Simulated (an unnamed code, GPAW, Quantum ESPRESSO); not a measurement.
# Angle-resolved view of monolayer T-VS2, part 5 of 8

Wanted: the bands by layer, the work function or ionisation potential, and valence spectra of monolayer T-VS2.

unnamed code, Quantum ESPRESSO 7.5 and GPAW 26.7.0; DFT, PBEsol, plane-wave PAW, default files, scalar-relativistic (the session's first sound run).

So far, work function, upper face (eV): step 3 (relaxing the atoms, PBEsol) 5.62; step 4 (layer-resolved bands, DOS and potential, PBEsol) 5.62; step 6 (Quantum ESPRESSO: planar potential) 5.61.

## Step 7: Projected DOS and spectra

Level of this step: DFT, PBEsol, plane waves, ultrasoft GBRV pseudopotentials, scalar-relativistic (Quantum ESPRESSO).

projwfc.x splits the states by atom and shell, which the spectra need, since each shell has its own cross section.

projwfc.in reads:

```
&projwfc
  prefix = 'pes'
  outdir = './tmp'
  filpdos = 'pes'
  ngauss = 0
  degauss = 0.01102
  DeltaE = 0.05
  Emin = -31.01
  Emax = 10.99
/
```

Started as:

```sh
OMP_NUM_THREADS=1 mpirun -n 4 projwfc.x -in projwfc.in > projwfc.out
```

What it wrote:

```text
[banner, memory and clock lines left out]
Program PROJWFC v.7.5 starts

          URL

     ./tmp/pes.save/

     IMPORTANT: XC functional enforced from input :
     Exchange-correlation= PBESOL
                           (   1   4  10   8   0   0   0)
     Any further DFT definition will be discarded
     Please, verify this is what you really want

     negative rho (up, down):  8.894E-04 1.543E-03

     Gaussian broadening (read from input): ngauss,degauss=   0    0.011020

     Calling projwave ....
     one sub-group per band group will be used

     linear algebra parallelized on   4 procs

  Problem Sizes
  natomwfc =           18
  nx       =            9
  nbnd     =           21
  nkstot   =          148
  npwx     =         1268
  nkb      =           54

     Atomic states used for projection
     (read from pseudopotential files):

     state #   1: atom   1 (S  ), wfc  1 (l=0 m= 1)
     state #   2: atom   1 (S  ), wfc  2 (l=1 m= 1)
     state #   3: atom   1 (S  ), wfc  2 (l=1 m= 2)
     state #   4: atom   1 (S  ), wfc  2 (l=1 m= 3)
     state #   5: atom   2 (V  ), wfc  1 (l=0 m= 1)
     state #   6: atom   2 (V  ), wfc  2 (l=1 m= 1)
     state #   7: atom   2 (V  ), wfc  2 (l=1 m= 2)
     state #   8: atom   2 (V  ), wfc  2 (l=1 m= 3)
     state #   9: atom   2 (V  ), wfc  3 (l=0 m= 1)
     state #  10: atom   2 (V  ), wfc  4 (l=2 m= 1)
     state #  11: atom   2 (V  ), wfc  4 (l=2 m= 2)
     state #  12: atom   2 (V  ), wfc  4 (l=2 m= 3)
     state #  13: atom   2 (V  ), wfc  4 (l=2 m= 4)
     state #  14: atom   2 (V  ), wfc  4 (l=2 m= 5)
     state #  15: atom   3 (S  ), wfc  1 (l=0 m= 1)
     state #  16: atom   3 (S  ), wfc  2 (l=1 m= 1)
     state #  17: atom   3 (S  ), wfc  2 (l=1 m= 2)
     state #  18: atom   3 (S  ), wfc  2 (l=1 m= 3)

 k =   0.0000000000  0.0000000000  0.0000000000
==== e(   1) =   -65.91402 eV ====
     psi = 0.976*[#   5]+0.007*[#   2]+0.007*[#  16]+0.007*[#   9]+0.001*[#   1]
          +0.001*[#  15]
    |psi|^2 = 1.000
==== e(   2) =   -39.85521 eV ====
     psi = 0.961*[#   7]+0.037*[#   8]
    |psi|^2 = 1.000
==== e(   3) =   -39.85519 eV ====
     psi = 0.961*[#   8]+0.037*[#   7]
    |psi|^2 = 1.000
==== e(   4) =   -39.79013 eV ====
     psi = 0.992*[#   6]+0.003*[#   1]+0.003*[#  15]+0.001*[#   2]+0.001*[#  16]

    |psi|^2 = 1.000
==== e(   5) =   -15.25179 eV ====
     psi = 0.418*[#   9]+0.277*[#   1]+0.277*[#  15]+0.012*[#   5]+0.008*[#   2]
          +0.008*[#  16]
    |psi|^2 = 0.999
==== e(   6) =   -13.88843 eV ====
     psi = 0.493*[#   1]+0.493*[#  15]+0.006*[#   6]+0.001*[#   2]+0.001*[#  16]

    |psi|^2 = 0.995
==== e(   7) =    -6.30278 eV ====
     psi = 0.325*[#   2]+0.325*[#  16]+0.231*[#  10]+0.039*[#   1]+0.039*[#  15]
          +0.020*[#   9]+0.011*[#   5]
    |psi|^2 = 0.990
==== e(   8) =    -4.15775 eV ====
     psi = 0.411*[#  14]+0.181*[#   3]+0.181*[#  17]+0.136*[#  11]+0.037*[#  13]
          +0.016*[#   4]+0.016*[#  18]+0.012*[#  12]
    |psi|^2 = 0.990
==== e(   9) =    -4.15768 eV ====
     psi = 0.411*[#  13]+0.181*[#   4]+0.181*[#  18]+0.136*[#  12]+0.037*[#  14]
          +0.016*[#   3]+0.016*[#  17]+0.012*[#  11]
    |psi|^2 = 0.990
==== e(  10) =    -2.79553 eV ====
     psi = 0.496*[#   2]+0.496*[#  16]+0.002*[#   6]+0.001*[#   1]+0.001*[#  15]

    |psi|^2 = 0.997
==== e(  11) =    -1.52204 eV ====
     psi = 0.612*[#  11]+0.275*[#  14]+0.062*[#  12]+0.028*[#  13]+0.003*[#   3]
          +0.003*[#  17]
    |psi|^2 = 0.984
==== e(  12) =    -1.52199 eV ====
     psi = 0.612*[#  12]+0.275*[#  13]+0.062*[#  11]+0.028*[#  14]+0.003*[#   4]
          +0.003*[#  18]
    |psi|^2 = 0.984
==== e(  13) =    -0.88897 eV ====
     psi = 0.736*[#  10]+0.111*[#   2]+0.111*[#  16]+0.007*[#   1]+0.007*[#  15]
          +0.003*[#   9]+0.001*[#   5]
    |psi|^2 = 0.976
==== e(  14) =    -0.79612 eV ====
     psi = 0.423*[#   3]+0.423*[#  17]+0.072*[#   4]+0.072*[#  18]+0.002*[#   7]

    |psi|^2 = 0.991
==== e(  15) =    -0.79608 eV ====
     psi = 0.423*[#   4]+0.423*[#  18]+0.072*[#   3]+0.072*[#  17]+0.002*[#   8]

    |psi|^2 = 0.991
==== e(  16) =     2.26520 eV ====
     psi = 0.289*[#   4]+0.289*[#  18]+0.228*[#  13]+0.152*[#  12]+0.010*[#   3]
          +0.010*[#  17]+0.008*[#  14]+0.005*[#  11]
    |psi|^2 = 0.990
[...]
psi = 0.289*[#   3]+0.289*[#  17]+0.228*[#  14]+0.152*[#  11]+0.010*[#   4]
          +0.010*[#  18]+0.008*[#  13]+0.005*[#  12]
[...]
psi = 0.076*[#   9]+0.024*[#   1]+0.024*[#  15]+0.008*[#  10]+0.006*[#   2]
          +0.006*[#  16]
[...]
+0.005*[#  10]
[...]
psi = 0.001*[#   1]+0.001*[#  15]
[...]
k =   0.0000000000  0.0962242541  0.0000000000
[...]
+0.001*[#  15]
[...]
psi = 0.997*[#   8]
[...]
psi = 0.998*[#   7]+0.001*[#   3]+0.001*[#  17]
[...]
psi = 0.991*[#   6]+0.003*[#   1]+0.003*[#  15]
[...]
+0.008*[#  16]+0.002*[#   4]+0.002*[#  18]
[...]
+0.003*[#  18]+0.002*[#  13]+0.001*[#   2]+0.001*[#  16]
[...]
+0.021*[#   9]+0.010*[#   5]
[...]
+0.051*[#  16]
[...]
psi = 0.420*[#  14]+0.202*[#   3]+0.202*[#  17]+0.164*[#  11]
[...]
+0.003*[#   6]
[...]
+0.008*[#   1]+0.008*[#  15]+0.007*[#   2]+0.007*[#  16]+0.004*[#   9]

[...]
psi = 0.495*[#  11]+0.230*[#  14]+0.130*[#   3]+0.130*[#  17]
[...]
+0.049*[#   2]+0.049*[#  16]+0.012*[#   1]+0.012*[#  15]+0.007*[#   9]
          +0.001*[#   5]
[...]
+0.060*[#  16]+0.051*[#  13]+0.001*[#   9]
[...]
+0.008*[#  15]+0.002*[#   2]+0.002*[#  16]
[...]
psi = 0.292*[#   3]+0.292*[#  17]+0.223*[#  14]+0.178*[#  11]
[...]
+0.005*[#  16]+0.002*[#   4]+0.002*[#  18]
[...]
psi = 0.001*[#  13]
[...]
+0.006*[#  10]+0.002*[#   4]+0.002*[#  18]
[...]
psi = 0.005*[#   4]+0.005*[#  18]+0.001*[#  12]
[...]
k =   0.0000000000  0.1924485082  0.0000000000
[...]
+0.002*[#  18]+0.001*[#   1]+0.001*[#  15]
[...]
psi = 0.994*[#   8]+0.002*[#   9]
[...]
psi = 0.997*[#   7]+0.001*[#   3]+0.001*[#  17]
[...]
+0.008*[#  16]+0.007*[#   4]+0.007*[#  18]+0.002*[#   8]
[...]
psi = 0.991*[#   6]+0.003*[#   1]+0.003*[#  15]
[...]
+0.021*[#   9]+0.010*[#   5]
[...]
+0.013*[#  13]+0.008*[#   4]+0.008*[#  18]+0.003*[#   6]
[...]
+0.008*[#  15]+0.007*[#   2]+0.007*[#  16]+0.004*[#   9]
[...]
+0.084*[#  13]+0.036*[#  11]+0.028*[#  14]+0.001*[#   8]
[...]
+0.013*[#  13]+0.001*[#   9]
[...]
+0.002*[#   2]+0.002*[#  16]
[...]
k =   0.0833333333  0.0481121985  0.0000000000
[...]
psi = 0.749*[#   7]+0.248*[#   8]
[...]
psi = 0.749*[#   8]+0.248*[#   7]
[...]
psi = 0.991*[#   6]+0.003*[#   1]+0.003*[#  15]
[...]
k =   0.0833333333  0.1443364526  0.0000000000
[...]
psi = 0.745*[#   8]+0.249*[#   7]+0.002*[#   9]
[...]
psi = 0.747*[#   7]+0.250*[#   8]
[...]
psi = 0.003*[#  13]
[...]
k =   0.0833333333  0.2405607067  0.0000000000
[...]
psi = 0.006*[#  13]
[...]
k =   0.0833333333  0.3367849608  0.0000000000
[...]
k =   0.0833333333  0.4330092149  0.0000000000
[...]
k =   0.0833333333 -0.6254575800  0.0000000000
[...]
k =   0.0833333333 -0.5292333260  0.0000000000
[...]
k =   0.0833333333 -0.4330090719  0.0000000000
[...]
psi = 0.006*[#  13]
[...]
psi = 0.748*[#   7]+0.250*[#   8]
[...]
psi = 0.003*[#  13]
[...]
psi = 0.003*[#   4]+0.003*[#  18]+0.001*[#   3]+0.001*[#  17]
[...]
k =   0.1666666667 -0.0962241111  0.0000000000
[...]
psi = 0.746*[#   7]+0.248*[#   8]+0.002*[#   9]
[...]
psi = 0.748*[#   8]+0.249*[#   7]+0.001*[#   4]+0.001*[#  18]
[...]
psi = 0.003*[#  14]+0.001*[#  13]
[...]
psi = 0.002*[#   3]+0.002*[#  14]+0.002*[#  17]
[...]
k =   0.1666666667  0.0000001430  0.0000000000
[...]
psi = 0.995*[#   7]+0.002*[#   9]
[...]
psi = 0.997*[#   8]
[...]
psi = 0.003*[#  14]
[...]
psi = 0.004*[#   3]+0.004*[#  17]
[...]
k =   0.1666666667  0.0962243971  0.0000000000
[...]
psi = 0.745*[#   7]+0.248*[#   8]+0.002*[#   9]
[...]
psi = 0.748*[#   8]+0.249*[#   7]+0.001*[#   4]+0.001*[#  18]
[...]
psi = 0.003*[#  14]+0.001*[#  13]
[...]
psi = 0.002*[#   3]+0.002*[#  14]+0.002*[#  17]
[...]
k =   0.1666666667  0.1924486512  0.0000000000
[...]
psi = 0.542*[#   7]+0.454*[#   8]+0.001*[#   4]+0.001*[#  18]
[...]
psi = 0.283*[#  11]+0.170*[#  14]+0.148*[#   3]+0.148*[#  17]+0.059*[#  1
[... cut ...]
[...]
k =   0.4166666667 -0.2405602777  0.0000000000
[...]
psi = 0.747*[#   8]+0.248*[#   7]+0.002*[#   4]+0.002*[#  18]
[...]
psi = 0.991*[#   6]+0.003*[#   3]+0.003*[#  17]
[...]
+0.065*[#  17]+0.036*[#  13]+0.012*[#  14]
[...]
+0.016*[#  11]+0.006*[#   3]+0.006*[#  17]
[...]
+0.060*[#  17]+0.018*[#  13]+0.006*[#  14]
[...]
+0.004*[#  14]+0.003*[#  11]+0.001*[#  13]
[...]
k =   0.4166666667 -0.1443360237  0.0000000000
[...]
+0.002*[#  16]+0.001*[#   4]+0.001*[#  18]
[...]
psi = 0.828*[#   8]+0.167*[#   7]+0.002*[#   4]+0.002*[#  18]
[...]
psi = 0.991*[#   6]+0.003*[#   3]+0.003*[#  17]
[...]
+0.001*[#   9]+0.001*[#  13]
[...]
+0.001*[#  10]
[...]
+0.014*[#  17]+0.005*[#   1]+0.005*[#  15]+0.004*[#   9]
[...]
+0.001*[#  10]
[...]
+0.017*[#  11]+0.013*[#  12]+0.001*[#   1]+0.001*[#  15]
[...]
+0.008*[#   1]+0.008*[#  15]+0.001*[#   9]
[...]
+0.002*[#   3]+0.002*[#   9]+0.002*[#  17]+0.002*[#  12]
[...]
+0.001*[#  10]+0.001*[#   1]+0.001*[#  14]+0.001*[#  15]
[...]
+0.002*[#   3]+0.002*[#  17]+0.001*[#  10]
[...]
k =   0.4166666667 -0.0481117696  0.0000000000
[...]
+0.002*[#  16]
[...]
+0.001*[#   1]+0.001*[#  15]+0.001*[#   4]+0.001*[#  18]
[...]
psi = 0.960*[#   8]+0.033*[#   7]+0.001*[#   4]+0.001*[#  18]
[...]
psi = 0.991*[#   6]+0.003*[#   3]+0.003*[#  17]
[...]
+0.002*[#   5]+0.001*[#  11]
[...]
+0.006*[#  17]+0.002*[#   6]
[...]
+0.002*[#  10]+0.001*[#   6]
[...]
+0.013*[#  18]+0.005*[#  11]+0.003*[#   5]+0.003*[#  10]
[...]
+0.004*[#   6]+0.002*[#  13]+0.002*[#  11]
[...]
+0.027*[#  14]+0.026*[#  11]+0.017*[#   4]+0.017*[#  18]+0.004*[#   3]
          +0.004*[#  17]+0.003*[#   9]+0.001*[#   1]+0.001*[#  15]
[...]
+0.038*[#   2]+0.038*[#  16]+0.030*[#   3]+0.030*[#  17]+0.003*[#  12]
          +0.003*[#  10]
[...]
+0.017*[#   9]+0.013*[#   2]+0.013*[#  16]+0.012*[#   3]+0.012*[#  17]
          +0.009*[#  12]+0.003*[#  11]
[...]
+0.038*[#  13]+0.020*[#   2]+0.020*[#  16]+0.019*[#  10]+0.009*[#   1]
          +0.009*[#  15]+0.003*[#  14]
[...]
psi = 0.446*[#  11]+0.123*[#  14]+0.094*[#   2]+0.094*[#  16]+0.077*[#   4]
          +0.077*[#  18]+0.030*[#   1]+0.030*[#  15]+0.001*[#  10]+0.001*[#   3]
          +0.001*[#  17]
[...]
psi = 0.011*[#  14]+0.003*[#   4]+0.003*[#  18]+0.002*[#   9]+0.002*[#   3]
          +0.002*[#  12]+0.002*[#  17]
[...]
psi = 0.005*[#   9]+0.003*[#  14]+0.002*[#  12]+0.001*[#  10]+0.001*[#   4]
          +0.001*[#  18]
    |psi|^2 = 0.016
==== e(  20) =     7.11234 eV ====
     psi = 0.089*[#   9]+0.010*[#   3]+0.010*[#  17]+0.007*[#   4]+0.007*[#  18]
          +0.006*[#   2]+0.006*[#  16]+0.005*[#   1]+0.005*[#  15]+0.004*[#  12]
          +0.002*[#   5]
    |psi|^2 = 0.151
==== e(  21) =     7.37162 eV ====
     psi = 0.226*[#   9]+0.019*[#   3]+0.019*[#  17]+0.016*[#   2]+0.016*[#  16]
          +0.012*[#   1]+0.012*[#  15]+0.004*[#   5]+0.004*[#  10]+0.001*[#  14]

    |psi|^2 = 0.332

 k =   0.4166666667  0.0481124845  0.0000000000
==== e(   1) =   -65.30401 eV ====
     psi = 0.977*[#   5]+0.006*[#   3]+0.006*[#  17]+0.003*[#   9]+0.002*[#   2]
          +0.002*[#  16]
    |psi|^2 = 1.000
==== e(   2) =   -39.37298 eV ====
     psi = 0.953*[#   7]+0.033*[#   8]+0.003*[#   2]+0.003*[#  16]+0.002*[#   9]
          +0.001*[#   1]+0.001*[#  15]+0.001*[#   4]+0.001*[#  18]
    |psi|^2 = 1.000
==== e(   3) =   -39.31921 eV ====
     psi = 0.960*[#   8]+0.034*[#   7]+0.001*[#   4]+0.001*[#  18]
    |psi|^2 = 1.000
==== e(   4) =   -39.13676 eV ====
     psi = 0.991*[#   6]+0.003*[#   3]+0.003*[#  17]
    |psi|^2 = 1.000
==== e(   5) =   -13.80343 eV ====
     psi = 0.391*[#   1]+0.391*[#  15]+0.143*[#   9]+0.014*[#   3]+0.014*[#  17]
          +0.010*[#  13]+0.009*[#   2]+0.009*[#  16]+0.007*[#  12]+0.006*[#   7]
          +0.002*[#   5]+0.001*[#  11]
    |psi|^2 = 0.999
==== e(   6) =   -13.32939 eV ====
     psi = 0.442*[#   1]+0.442*[#  15]+0.070*[#  11]+0.028*[#  14]+0.006*[#
```

This step gave:

| Item | Value |
| --- | --- |
| share of occupied states in no projected shell | 0.0108 of the occupied states in the window |
| DOS at the Fermi level | 1.973 states/eV/cell |

Maxima picked by a test of local sharpness, so broad peaks and shoulders can be missing; peaks within 0.45 eV of a curve's cut are left out. Valence peaks, by row:

```
photon energy (eV)  binding energy (eV)  height (% of the maximum within 13 eV)  main shell  its share (%)
              21.2                4.653                                   81.75        S 3p          86.08
              21.2                3.103                                     100        S 3p          72.35
              21.2                2.053                                   64.08        S 3p          86.58
              21.2               0.3026                                      28        V 3d          65.47
               100                12.35                                   58.41        S 3s          78.24
               100                4.653                                   61.16        S 3p          54.65
               100                3.103                                     100        V 3d          64.36
               100                2.003                                   47.32        S 3p          55.41
               100               0.3026                                   47.77        V 3d          89.72
               150                12.35                                    65.3        S 3s          82.06
               150                4.653                                   65.11        S 3p          61.13
               150                3.103                                     100        V 3d          57.56
               150                2.003                                   50.38        S 3p          61.98
               150               0.3026                                   44.18        V 3d          86.76
              1487                12.35                                     100        S 3s          98.25
              1487                4.653                                    19.9        S 3p          73.12
              1487                3.103                                    21.6        S 3p          69.23
              1487                2.053                                    14.8        S 3p          77.51
              1487               0.3026                                   5.305        V 3d          48.46
              8048                12.35                                     100        S 3s          98.98
              8048                4.603                                   6.208        S 3s          50.42
              8048                3.103                                   5.158        S 3s           48.8
```

Spectra as before, but with a recipe of its own (widths, and in some runs the light), which changes peak heights and what is resolved: Gaussian 0.35 eV, Lorentzian 0.2 eV plus 0 times the binding energy, linear light, analyser at 0°, emission 30° from the normal, Fermi edge at 300 K; some photon energies differ too.

(Part 5 of 8 ends here.)

[Logs are printed without paths, hosts, clocks, repeated set-up lines and the standing remarks that a program may print on its own settings, such as how far it seeks lower states.]

[Hosts, paths, dates, database ids (printed as entryN), source tags and the programs' standing remarks are cut or masked in the printed files.]

[Maps of the electrostatic potential energy from the unnamed code leave out the sawtooth potential of an applied field or a dipole correction, so their vacuum need not be flat; work functions include it.]
